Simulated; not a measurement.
# The self-interstitial Cs_i (4-fold void) in CsBr (Pm-3m) at charge +1, part 3 of 3

How does the lattice of CsBr (Pm-3m) respond to Cs_i (4-fold void) at charge +1, and which states lie at the filling edge? The model is a cell of 54 host atoms with 1 Cs put in.

Plane-wave PAW DFT, PBEsol and r2SCAN; relaxation and single points of a defect supercell at fixed charge in a uniform background.

So far. Step 3 (Single point on the relaxed structure): Under PBEsol at the first k-point of a 2×2×2 shifted mesh, the highest filled state is spread over 5 of 55 atoms, and the lowest empty one, 4.87 eV above it, is spread over 52 of 55 atoms.

**5. A variation**

Level of this step: plane-wave PAW DFT, PBEsol; relaxation of a defect supercell at fixed charge, one choice changed; PAW set soft_1.

The first relaxation is repeated from another random start, with a change in its input.

qp1.try0/input.yaml

```yaml
crystal:
  lattice:
    - [12.72793179, 0.0, 0.0]
    - [0.0, 12.72793179, 0.0]
    - [0.0, 0.0, 12.72793179]
  atoms:
    - { symbol: Cs, position: [0.0, 0.0, 0.0] }
    - { symbol: Br, position: [0.16666667, 0.16666667, 0.16666667] }
[... 2 atom lines left out ...]
    - { symbol: Cs, position: [0.0, 0.0, 0.66666667] }
[... 5 atom lines left out ...]
    - { symbol: Cs, position: [0.0, 0.33333333, 0.66666667] }
[... 10 atom lines left out ...]
    - { symbol: Br, position: [0.5, 0.16666667, 0.5] }
[... 1 atom line left out ...]
    - { symbol: Br, position: [0.5, 0.16666667, 0.83333333] }
[... 12 atom lines left out ...]
    - { symbol: Cs, position: [0.66666667, 0.0, 0.0] }
[... 2 atom lines left out ...]
    - { symbol: Br, position: [0.83333333, 0.16666667, 0.5] }
    - { symbol: Cs, position: [0.66666667, 0.0, 0.66666667] }
    - { symbol: Br, position: [0.83333333, 0.16666667, 0.83333333] }
    - { symbol: Cs, position: [0.66666667, 0.33333333, 0.0] }
[... 3 atom lines left out ...]
    - { symbol: Cs, position: [0.66666667, 0.33333333, 0.66666667] }
    - { symbol: Br, position: [0.83333333, 0.5, 0.83333333] }
[... 6 atom lines left out ...]
    - { symbol: Cs, position: [0.666667, 0.166667, 0.75] }
  host:
    repeats: [3, 3, 3]
    atoms:
      - { symbol: Cs, position: [0.0, 0.0, 0.0] }
      - { symbol: Br, position: [0.5, 0.5, 0.5] }
total_charge: 1
basis:
  ecutwfc: 420
  xc_grid: 2
hamiltonian:
  xc: pbesol
  pseudopotentials: { kind: paw, paw: { folder: soft_1 }, xc_functional: pbe }
kpoints:
  mp_grid: { grid: [1, 1, 1], shift: [0.25, 0.25, 0.25] }
scf:
  occupations: { method: fixed }
  max_iter: 100
output:
  forces: true
  charged_corrections:
    epsilon: 2.98
    static_epsilon: 12.13
    defect_position: [0.666667, 0.166667, 0.75]
relax:
  f_tol: 0.02
  max_steps: 40
  random_displacement: { amplitude: 0.05, seed: 4597 }
  constraints:
    - { sites: [0, 1, 2, 3, 4, 5, 6, 7, 8, 9, 10, 11, 12, 13, 14, 15, 16, 17, 18, 19, 20, 22, 24, 25, 26, 27, 28, 29, 30, 31, 32, 33, 34, 35, 37, 38, 43, 44, 45, 47, 48, 49, 50, 51, 52, 53], fix: xyz }
```

The run is started by

```sh
dft run input.yaml --threads 4 --pin off --max-ram 15073MiB --backend cpu --events-out ev --progress --plain --runs-dir out
```

Numbers of over 12 decimals in the logs are rounded to 6 here.

The log of the run:

```text
[...]
Crystal: 55 atoms, lattice volume = 2061.928 Å³
Basis set: ecut = 420 eV, 40339 PW (Γ), exchange–correlation on 180×180×180 points (8 copies of the dense FFT grid, shifted against one another)
Bands: 275, of which v1, the nominal top of the filled ones, is band 220 counted from 1 (219 counted from 0)
Symmetry: 1 space group operations
k-points: 1
[...]
SCF iter   1: F=—  HF=-230397.151571 eV  |F-HF|=—  |Δ(HF+E_count)|=         —  Δρ=3.31e-2  dr2=6.02e1  ethr=3.10e-3  ⟨swp⟩=8.0  Hψ=1113  notcnv=0  defer=53
[...]
SCF iter   7: F=-230378.388062 eV  HF=-230378.388062 eV  |F-HF|=4.02e-7  |Δ(HF+E_count)|=   4.23e-5  Δρ=9.30e-6  dr2=2.39e-6  ethr=2.27e-9  ⟨swp⟩=5.0  Hψ=992  notcnv=0
SCF 1 converged in 7 iterations: F = -230378.388062 eV  dr2 = 2.39e-6
[...]
relax step   1: F+E_penalty+E_count = -230378.38806218 eV  Δ(F+E_penalty+E_count) = +0.000e0 eV  max|allowed force component| = 1.515e1 eV/Å  Δτ_max = 0.0000 Å  (7 SCF iters, dr2 threshold 1.00e-5 eV, accepted)
[...]
relax step   2: F+E_penalty+E_count = -230384.44904077 eV  Δ(F+E_penalty+E_count) = -6.061e0 eV  max|allowed force component| = 7.451e0 eV/Å  Δτ_max = 0.1976 Å  (5 SCF iters, dr2 threshold 1.00e-4 eV, accepted)
[...]
relax step   5: F+E_penalty+E_count = -230391.20034360 eV  Δ(F+E_penalty+E_count) = -7.117e-1 eV  max|allowed force component| = 3.937e-1 eV/Å  Δτ_max = 0.1958 Å  (5 SCF iters, dr2 threshold 1.00e-4 eV, accepted)
[...]
[... 12 atoms left out ...]
  atom  37  Cs     0.00010601    -0.00283288    -0.00175774
  [... 2 atoms left out ...]
  atom  40  Br    -0.00013686     0.00066499    -0.00011996
  atom  41  Cs    -0.00009436     0.01443635     0.00214995
  atom  42  Br     0.00572242    -0.00033439    -0.00055690
  atom  43  Cs     0.00065844     0.00470101    -0.00166903
  [... 3 atoms left out ...]
  atom  47  Cs    -0.00009499    -0.01702564     0.00125600
  atom  48  Br     0.07380180     0.15014074     0.10069831
  [... 6 atoms left out ...]
  atom  55  Cs    -0.00000950     0.00168690    -0.00727541
  max |Σ_I F_I| component: 1.09e-4 eV/Å
[...]
E_corr1          = +0.043885  (monopole, in the medium of both constants, with the held ions' static answer)
[...]
--- Band table (eV) ---
[...]
--- Relaxed structure (13 steps of the walk, 12 accepted, 0 SCFs on fresh bases) ---
  F+E_penalty+E_count = -230391.36231358 eV   max|allowed force component| = 1.703e-2 eV/Å
  atoms:
    - { symbol: Cs, position: [1.6666666637708197e-9, 1.6666666632661735e-9, 0.0] }
    - { symbol: Br, position: [0.166667, 0.166667, 0.16666667] }
    [... 19 atoms left out ...]
    - { symbol: Br, position: [0.496005, 0.166651, 0.495993] }
    [... 1 atom left out ...]
    - { symbol: Br, position: [0.480465, 0.166686, 0.853993] }
    [... 12 atoms left out ...]
    - { symbol: Cs, position: [0.666662, -0.001284, 0.010236] }
    [... 2 atoms left out ...]
    - { symbol: Br, position: [0.837284, 0.166611, 0.496019] }
    - { symbol: Cs, position: [0.666691, -0.075204, 0.660520] }
    - { symbol: Br, position: [0.852793, 0.166671, 0.853965] }
    - { symbol: Cs, position: [0.666625, 0.334491, 0.010238] }
    [... 3 atoms left out ...]
    - { symbol: Cs, position: [0.666690, 0.408562, 0.660571] }
    - { symbol: Br, position: [0.833333, 0.500000, 0.83333333] }
    [... 6 atoms left out ...]
    - { symbol: Cs, position: [0.666601, 0.166663, 0.692050] }
[key lines of the parts left out:]
SCF converged after 5 iterations
Free energy (F): -230391.362314 eV
Fermi energy:    3.588768 eV
```

The job ended after 4.3 min (4 threads of Arm Neoverse V2, shared host; peak memory 2.9 GiB).

The run converged with other settings, drawn as a test and not checked for convergence; the results below rest on the first set.

What was changed: neighbours alone relax (within 4.5 A).

Its energy stands 0.716 eV above that of the sound run.

**6. Outcome**

| Property | Result |
| --- | --- |
| charge | +1 |
| total moment | none, the run has no spin polarisation |
| energy gained in the first finished relaxation of this state as set up | 14.84 eV, from the start as set up |
| largest displacement from the places given at the start (PBEsol) | 1.54 Å |
| neighbours of Cs55 (PBEsol) | Br 3.12, Br 3.12, Cs 3.17, Cs 3.57, Cs 3.57, Br 3.70, Br 3.70, Br 3.70, Br 3.70 Å |
| highest filled state at the first k-point | spread over 5 of 55 atoms |
| lowest empty state at the first k-point | 4.87 eV above it, spread over 52 of 55 atoms |

In words: At charge +1 the cell relaxes by 14.84 eV from its start (a figure that depends in part on that start) in its first finished relaxation; after the last one (PBEsol) atoms stand up to 1.54 Å from the places given at the start; at the first k-point the highest filled state is spread over 5 of 55 atoms and the lowest empty one lies 4.87 eV above it. The energy fell by 14.842 eV from the randomly displaced start; against the sites as typed, Cs41 ends farthest off, by 1.54 Å, once the mean shift is taken out. Cs55 ends 0.96 Å from where it was put, so the defect's name tells the start alone. Limits: PBEsol makes the gap too small and tends to spread out bound carriers; spin–orbit coupling, which can matter with heavy atoms, is left out.

[Logs are printed without paths, hosts, clocks, repeated set-up lines and the standing remarks that a program may print on its own settings, such as how far it seeks lower states.]

[Hosts, paths, dates, database ids (printed as entryN), source tags and the programs' standing remarks are cut or masked in the printed files.]

[A defect's name tells the site on which it was built; relaxed atoms can leave that site.]

[For some hosts the program warned that the k-mesh of the response run may be too coarse for force constants and the static dielectric constant; such warnings are not shown here.]
